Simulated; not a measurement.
**K2NaCrF6: orbital moments and g values**

Wanted: g, the zero-field splitting and the hyperfine couplings of K2NaCrF6.

Method: DFT, PBE+U, plane-wave PAW, PAW set soft_2, collinear spin, scalar-relativistic.

**1. Set-up**

It takes space group Fm-3m (No. 225, cubic). Conventional cell: a = 8.275 Å, b = 8.275 Å, c = 8.275 Å, α = 90.00°, β = 90.00°, γ = 90.00°. Nearest to Cr lie 6 F at 1.90 Å. Nearest to K lie 12 F at 2.93 Å. Nearest to Na lie 6 F at 2.24 Å. Nearest to F lie 1 Cr at 1.90 Å and 1 Na at 2.24 Å and 4 K at 2.93 Å. Farther neighbours and most contacts between anions are not listed.

The structure is an entry of the Crystallography Open Database.

The primitive cell that is run holds one Cr ion, whose images are parallel to it.

**2. Ground state and spin-orbit pass**

One collinear run gives the spin density, also at the nuclei; a second pass then couples the two spin channels by spin-orbit coupling for several directions of the moment, which gives orbital moments and direction energies. U = 3.5 eV on Cr is meant to offset the tendency of semilocal functionals to spread the spin.

Contents of input.yaml:

```yaml
crystal:
  lattice:
    - [0.0, 4.1375, 4.1375]
    - [4.1375, 0.0, 4.1375]
    - [4.1375, 4.1375, 0.0]
  atoms:
    - { symbol: Cr, position: [0.0, 0.0, 0.0], spin: 3.0 }
    - { symbol: K, position: [0.75, 0.75, 0.75] }
    - { symbol: K, position: [0.25, 0.25, 0.25] }
    - { symbol: Na, position: [0.5, 0.5, 0.5] }
    - { symbol: F, position: [0.7707, 0.7707, 0.2293] }
    - { symbol: F, position: [0.2293, 0.2293, 0.7707] }
    - { symbol: F, position: [0.7707, 0.2293, 0.7707] }
    - { symbol: F, position: [0.2293, 0.7707, 0.7707] }
    - { symbol: F, position: [0.2293, 0.7707, 0.2293] }
    - { symbol: F, position: [0.7707, 0.2293, 0.2293] }
magnetization:
  spin_polarized: true
kpoints:
  mp_grid: { grid: [4, 4, 4] }
scf:
  lower_state_search: "off"
  occupations: { method: fermi_dirac, width: 0.01 }
hamiltonian:
  xc: pbe
  hubbard: [{ species: Cr, l: d, u_eff: 3.5 }]
output:
  efg:
    contact_densities: true
    quadrupole_moments_barn: { Cr: -0.15, K: 0.0603, Na: 0.104 }
  forces: true
  eigenstates:
    nscf_kmesh: { grid: [4, 4, 4] }
    top_band: c70
    magnetocrystalline_anisotropy:
      directions:
# [... lines on directions and stored grids left out ...]
```

Launch:

```
> dft run input.yaml --threads 2 --pin off --max-ram 5120MiB --backend cpu --events-out ev --progress --plain --runs-dir out
```

Numbers of over 12 decimals in the logs are rounded to 6 here.

The program printed:

```text
[...]
Engine: dft, aarch64-unknown-linux-gnu
Pseudopotentials: kind: paw
Pseudopotential: Cr, paw, valence charge 14, recommended cutoff 420 eV (normal), Cr.paw
Pseudopotential: K, paw, valence charge 9, recommended cutoff 420 eV (normal), K.paw
Pseudopotential: Na, paw, valence charge 9, recommended cutoff 420 eV (normal), Na.paw
Pseudopotential: F, paw, valence charge 7, recommended cutoff 420 eV (normal), F.paw
Functional definition: PBE
  parameter kappa = 0.804
  parameter beta = 0.066725
  exchange = pbe_x(kappa = kappa, mu = beta*pi^2/3)
  correlation = pbe_c(beta = beta)
Crystal: 10 atoms, lattice volume = 141.659 Å³
Basis set: ecut = 420 eV, 2733 PW (Γ), exchange–correlation on 80×80×80 points (8 copies of the dense FFT grid, shifted against one another)
Bands: 53, of which v1, the nominal top of the filled ones, is band 42 counted from 1 (41 counted from 0)
Symmetry: 48 space group operations
Space group: Fm-3m (ITA 225), of the structure as read, at distance tolerance 5.2e-5 Å
Magnetic group: BNS 225.116 (UNI 1618), of the structure as read, at distance tolerance 5.2e-5 Å
k-points: 8 of 64
Non-local potential: Cr, projectors of the file, l = 0: 3, l = 1: 2, l = 2: 3, l = 3: 1
Non-local potential: K, projectors of the file, l = 0: 3, l = 1: 2, l = 2: 2
Non-local potential: Na, projectors of the file, l = 0: 3, l = 1: 2, l = 2: 1
Non-local potential: F, projectors of the file, l = 0: 2, l = 1: 2, l = 2: 1
PAW form: soft (Blöchl's): semilocal exchange-correlation on the pseudo side does not see the compensation charge
PAW one-centre angular grid: Cr, 590 points (default); XC on 64 Gauss nodes
PAW one-centre angular grid: K, 110 points (default); XC on 64 Gauss nodes
PAW one-centre angular grid: Na, 110 points (default); XC on 64 Gauss nodes
PAW one-centre angular grid: F, 110 points (default); XC on 64 Gauss nodes
Initial density: superposition of atomic densities (chi_scale 0.1, normalization cell, long waves kept (reshape's long-wave potential 0.01 eV rms))
Starting moments: Σ|m| = 3 μB on 1 of 10 sites
Initial wavefunctions: pseudopotential atomic-orbital guess
Functional: x = pbe(κ = 0.804, μ = 0.219515), c = pbe(β = 0.066725)
SCF iter   1: F=—  HF=-12806.933538 eV  |F-HF|=—  |Δ(HF+E_count)|=         —  Δρ=1.00e-1 (↑1.00e-1 ↓7.14e-2)  dr2=3.16e1  dr2_m=1.05e0  M=3.000 μB ∫|m|=3.697 μB  β_m=0.30  ethr=3.10e-3  ⟨swp⟩=7.8  Hψ=3470  notcnv=0  defer=1
preconditioner: auto → Resta (q_TF=auto, 2.496 Å⁻¹)  ε∞=4.2  [insulator: Δε(μ)=1.447 eV  Ē_g=13.844 eV  σ=0.010 eV  W_gap=1.00  n_scr=26 (ndim 8)  ℏωp=24.8 eV  f_vac=0.000  D(μ)=0.00/eV (n_scr^D=0)  ε∞_Penn≈4.2]
spin=Collinear: Resta preconditioning applied to the charge; magnetization (m = ρ↑ − ρ↓) channel mixes plain (no charge-response kernel on spin).
SCF iter   2: F=—  HF=-12800.620048 eV  |F-HF|=—  |Δ(HF+E_count)|=    6.31e0  Δρ=3.18e-2 (↑3.18e-2 ↓2.82e-2)  dr2=5.06e0  dr2_m=2.59e-1  M=3.000 μB ∫|m|=3.363 μB  β_m=0.30  ethr=3.10e-3  ⟨swp⟩=3.3  Hψ=1827  notcnv=0  defer=91
Mixer restart at iter 2: flushing history
spin-set hold released at iteration 2 (the charge has settled, or the pull on large starting moments outlasts its swing): the magnetisation degrees of freedom join the quasi-Newton model from the next iteration; the mixer history was flushed
SCF iter   3: F=—  HF=-12800.137671 eV  |F-HF|=—  |Δ(HF+E_count)|=   4.82e-1  Δρ=2.16e-2 (↑2.16e-2 ↓1.90e-2)  dr2=2.57e0  dr2_m=1.31e-1  M=3.000 μB ∫|m|=3.315 μB  β_m=0.64  ethr=3.10e-3  ⟨swp⟩=3.3  Hψ=1556  notcnv=0  defer=91
SCF iter   4: F=—  HF=-12799.822085 eV  |F-HF|=—  |Δ(HF+E_count)|=   3.16e-1  Δρ=8.35e-3 (↑7.13e-3 ↓8.35e-3)  dr2=2.70e-1  dr2_m=2.47e-3  M=3.000 μB ∫|m|=3.209 μB  β_m=0.62  ethr=3.10e-3  ⟨swp⟩=3.3  Hψ=1818  notcnv=0  defer=86
SCF iter   5: F=—  HF=-12799.760737 eV  |F-HF|=—  |Δ(HF+E_count)|=   6.13e-2  Δρ=3.95e-3 (↑3.95e-3 ↓2.55e-3)  dr2=5.28e-2  dr2_m=2.51e-3  M=3.000 μB ∫|m|=3.174 μB  β_m=0.68  ethr=3.25e-4  ⟨swp⟩=3.1  Hψ=1365  notcnv=0  defer=81
SCF iter   6: F=—  HF=-12799.758067 eV  |F-HF|=—  |Δ(HF+E_count)|=   2.67e-3  Δρ=1.41e-3 (↑1.39e-3 ↓1.41e-3)  dr2=8.39e-3  dr2_m=1.39e-4  M=3.000 μB ∫|m|=3.165 μB  β_m=0.67  ethr=6.36e-5  ⟨swp⟩=3.0  Hψ=1541  notcnv=0  defer=81
SCF iter   7: F=—  HF=-12799.758729 eV  |F-HF|=—  |Δ(HF+E_count)|=   6.61e-4  Δρ=3.59e-4 (↑3.33e-4 ↓3.59e-4)  dr2=5.71e-4  dr2_m=1.90e-5  M=3.000 μB ∫|m|=3.160 μB  β_m=0.82  ethr=1.01e-5  ⟨swp⟩=2.6  Hψ=1631  notcnv=0  defer=81
SCF iter   8: F=—  HF=-12799.759163 eV  |F-HF|=—  |Δ(HF+E_count)|=   4.34e-4  Δρ=6.71e-5 (↑6.71e-5 ↓6.51e-5)  dr2=1.79e-5  dr2_m=1.79e-7  M=3.000 μB ∫|m|=3.159 μB  β_m=0.81  ethr=6.87e-7  ⟨swp⟩=2.0  Hψ=1376  notcnv=0  defer=81
SCF iter   9: F=—  HF=-12799.759191 eV  |F-HF|=—  |Δ(HF+E_count)|=   2.86e-5  Δρ=3.14e-5 (↑2.99e-5 ↓3.14e-5)  dr2=3.58e-6  dr2_m=3.37e-8  M=3.000 μB ∫|m|=3.159 μB  β_m=0.91  ethr=2.16e-8  ⟨swp⟩=2.0  Hψ=1444  notcnv=0  defer=81
SCF iter  10: F=—  HF=-12799.759195 eV  |F-HF|=—  |Δ(HF+E_count)|=   3.89e-6  Δρ=8.07e-6 (↑6.98e-6 ↓8.07e-6)  dr2=2.87e-7  dr2_m=3.41e-9  M=3.000 μB ∫|m|=3.159 μB  β_m=0.93  ethr=4.32e-9  ⟨swp⟩=2.0  Hψ=1370  notcnv=0  defer=81
SCF iter  11: F=-12799.759196 eV  HF=-12799.759196 eV  |F-HF|=9.40e-9  |Δ(HF+E_count)|=   3.54e-7  Δρ=2.16e-6 (↑2.16e-6 ↓1.46e-6)  dr2=2.21e-8  dr2_m=3.03e-10  M=3.000 μB ∫|m|=3.159 μB  ethr=1.20e-10  ⟨swp⟩=15.6  Hψ=6191  notcnv=0
SCF 1 converged in 11 iterations: F = -12799.759196 eV  dr2 = 2.21e-8
  greatest PAW one-centre occupation: 1.000 electrons in one spin orbital (limit 2), on the Cr atom at site 0 (counted from 0), in its partial waves of l = 0
NSCF: frozen V_eff on 8 k-points
Magnetocrystalline anisotropy: 0 of 8 k-points coupled
Magnetocrystalline anisotropy: 8 of 8 k-points coupled
WARN: output.eigenstates.magnetocrystalline_anisotropy: its error can be most of it. The directions' energies differ by 1.42e-9 eV, and taking the induced magnetisation to first order in the spin–orbit coupling leaves an estimated error of 5.19e-8 eV. Compare self-consistent runs with magnetization.spin_orbit
SCF converged after 11 iterations
Magnetization: 3.0000 μB (43.0000 up, 40.0000 down)
Absolute magnetization: 3.1679 μB (∫|ρ↑−ρ↓|, with the PAW one-centre terms)
Spin contamination: 0.0128 ħ² per cell (⟨S²⟩ above its minimum at these occupations)
Per-site moments (μB) at R_I (Å): [(2.375997, 0.782701), (0.000761743, 1.208899), (0.000761743, 1.208899), (-0.00104416, 0.924018), (0.00853477, 0.782701), (0.00853477, 0.78270121875), (0.00853477, 0.782701), (0.00853477, 0.782701), (0.00853477, 0.78270121875), (0.00853477, 0.78270121875)]
Free energy (F): -12799.759196 eV
Harris-Foulkes:  -12799.759196 eV  (|F-HF|=9.40e-9)
Internal energy: -12799.759196 eV  (E = F + TS)
E sigma→0 (E₀):  -12799.759196 eV
Fermi energy:    5.940990 eV
[...]
--- Forces (eV/Å), atoms counted from 1 ---
  atom   1  Cr     0.00000000    -0.00000000     0.00000000
  atom   2  K      0.00000000     0.00000000     0.00000000
  atom   3  K      0.00000000     0.00000000    -0.00000000
  atom   4  Na     0.00000000    -0.00000000    -0.00000000
  atom   5  F     -0.00000000     0.00000000    -0.61478167
  atom   6  F     -0.00000000     0.00000000     0.61478167
  atom   7  F      0.00000000    -0.61478167    -0.00000000
  atom   8  F     -0.61478167    -0.00000000    -0.00000000
  atom   9  F     -0.00000000     0.61478167     0.00000000
  atom  10  F      0.61478167     0.00000000     0.00000000
  max |Σ_I F_I| component: 2.22e-16 eV/Å
--- PAW observables at the nuclei: V_zz in 10²¹ V/m², potentials from the cell's mean, atoms counted from 1 ---
  atom   1  Cr V_zz =    -0.000000   η = 0.0000   by run symmetry: forbidden   C_q = +0.0000 MHz
            electrostatic potential = -2852.821672 V   contact ρ = 76322.442815 e/Å³   contact ρ_s (e/Å³): all electrons -2.803765, valence +2.729456
[...]
atom   4  Na V_zz =    +0.000000   η = 0.0000   by run symmetry: forbidden   C_q = +0.0000 MHz
            electrostatic potential = -978.507011 V   contact ρ = 5904.169168 e/Å³   contact ρ_s (e/Å³): all electrons -0.037904, valence -0.037093
[...]
atom   7  F  V_zz =    +7.649201   η = 0.0000   by run symmetry: allowed
            electrostatic potential = -736.480372 V   contact ρ = 3126.653196 e/Å³   contact ρ_s (e/Å³): all electrons -0.022849, valence -0.008553
  atom   8  F  V_zz =    +7.649201   η = 0.0000   by run symmetry: allowed
            electrostatic potential = -736.480372 V   contact ρ = 3126.653196 e/Å³   contact ρ_s (e/Å³): all electrons -0.022849, valence -0.008553
  atom   9  F  V_zz =    +7.649201   η = 0.0000   by run symmetry: allowed
            electrostatic potential = -736.480372 V   contact ρ = 3126.653196 e/Å³   contact ρ_s (e/Å³): all electrons -0.022849, valence -0.008553
  atom  10  F  V_zz =    +7.649201   η = 0.0000   by run symmetry: allowed
            electrostatic potential = -736.480372 V   contact ρ = 3126.653196 e/Å³   contact ρ_s (e/Å³): all electrons -0.022849, valence -0.008553
--- Band table (eV; the first three rows and the last of 16) ---
[...]
Occupation matrices written to <dir>
```

Run time: 1.9 min. Hardware: 2 threads of Arm Neoverse N1, shared host; peak memory 0.6 GiB.

The cell carries 3.00 μB, S = 3/2 on each ion. Cr (atom 1) has 6 F at 1.90 Å round it and 2.38 μB in its sphere.

From the anisotropy table, summed over the spheres:

```tsv
direction	energy (meV)	orbital moment (μB)	on atom 1 (μB)
[1 0 0]	0.0000	-0.0315	-0.0352
[0 1 0]	0.0000	-0.0315	-0.0352
[0 0 1]	0.0000	-0.0315	-0.0352
[1 1 0]	0.0000	-0.0315	-0.0352
[1 0 1]	0.0000	-0.0315	-0.0352
[0 1 1]	0.0000	-0.0315	-0.0352
[1 1 1]	0.0000	-0.0315	-0.0352
```

With g(n) = 2.0023 + L(n)/S, L and S summed over the cell's ions (S = 3/2), fitted to a symmetric tensor and averaged over the point group, the principal values are:

g = 1.9813, isotropic.

The direction energies per ion, fitted to a tensor and divided by S(S − 1/2), give D = 0.

Contact couplings, A_iso = (4μ₀/3h) μB g_N μN ρ_s(0)/2S, with the ion's S:

```tsv
atom	nucleus	atoms with this value	A_iso (MHz)
1	⁵³Cr	1	35.0
5	¹⁹F	6	-4.7
4	²³Na	1	-2.2
2	³⁹K	2	0.1
```

The ion's own value rests on core polarisation and comes out too small in this program at this level.

**3. Levels and settings side by side**

No level is known beforehand to be right for these quantities, so the functional, U, numerical settings, the datasets and the positions are varied. All functionals run on PAW datasets made for PBE.

Times are on 2 threads of Arm Neoverse N1, shared host.

```tsv
run	mesh	time	moment (μB)	g₁	g₂	g₃	D (MHz)	A_iso ⁵³Cr (MHz)	A_iso ¹⁹F (MHz)
PBE+U Cr 3.5 eV	4×4×4	1.9 min	3.00	1.9813	1.9813	1.9813	0	35.0	-4.7
PBE	4×4×4	1.8 min	3.00	1.9828	1.9828	1.9828	0	35.0	0.5
LDA	4×4×4	39 s	3.00	1.9791	1.9792	1.9792	0	31.4	-9.9
PBE+U Cr 3.5 eV, relaxed positions	4×4×4	1.9 min	3.00	1.9803	1.9803	1.9803	0	34.9	-3.4
PBE+U Cr 3.5 eV, coarser mesh	3×3×3	1.7 min	3.00	1.9813	1.9813	1.9813	0	35.0	-4.7
PBEsol+U Cr 3.5 eV	4×4×4	1.9 min	3.00	1.9800	1.9800	1.9800	0	34.8	-9.5
PBE+U Cr 3.5 eV, JTH datasets	4×4×4	2.4 min	3.00	1.9811	1.9811	1.9811	0	38.3	-4.0
```

**4. Results**

| Property | Result |
| --- | --- |
| spin | S = 3/2 on Cr (as for Cr³⁺ d³), 6 F at 1.90 Å |
| g | 1.9813 (isotropic) |
| D | 0 |
| A_iso on Cr, atom 1 | 35.0 MHz (⁵³Cr) |
| A_iso on F, atom 5 | -4.7 MHz (¹⁹F), unsettled: -9.9 to 0.5 over the runs |
| A_iso on Na, atom 4 | -2.2 MHz (²³Na) |
| A_iso on K, atom 2 | 0.1 MHz (³⁹K), unsettled: 0.1 to 0.2 over the runs |

As a paramagnet of local spins, K2NaCrF6 has S = 3/2 on each ion and g = 1.9813 (isotropic), with D = 0 by symmetry (PBE+U Cr 3.5 eV); the run puts the contact coupling on Cr at 35 MHz. The shift is negative: in a shell less than half full the orbital moment opposes the spin. The mean g shift is -0.020 at U = 0 eV and -0.021 at U = 3.5 eV. The run with coarser mesh moves g by less than 0.0001. Over the levels the principal g values move by up to 0.0036. Other datasets (JTH, at their own cutoff of 1500 eV) move it by 0.0002. Relaxing the positions moves the mean g by -0.0010. Orbital moments are counted in the atomic spheres alone. The contact coupling of a d ion comes from core polarisation, which the runs underestimate, at times by more than half, by the functional and perhaps by the program's treatment of the core; the orbital part of the hyperfine coupling isn't included. The parallel pattern is a device, not a claim about the crystal's order. In it the couplings also hold the fields sent by neighbouring ions, which cancel in part in other patterns, so they aren't those of a dilute ion.

[Logs are printed without paths, hosts, clocks, repeated set-up lines and the standing remarks that a program may print on its own settings, such as how far it seeks lower states.]

[Hosts, paths, dates, database ids (printed as entryN), source tags and the programs' standing remarks are cut or masked in the printed files.]

[A later check with an all-electron program, on Mn²⁺ in one crystal, gave about the same coupling, so for Mn the shortfall against experiment is probably not the program's treatment of the core; other ions were not checked so.]
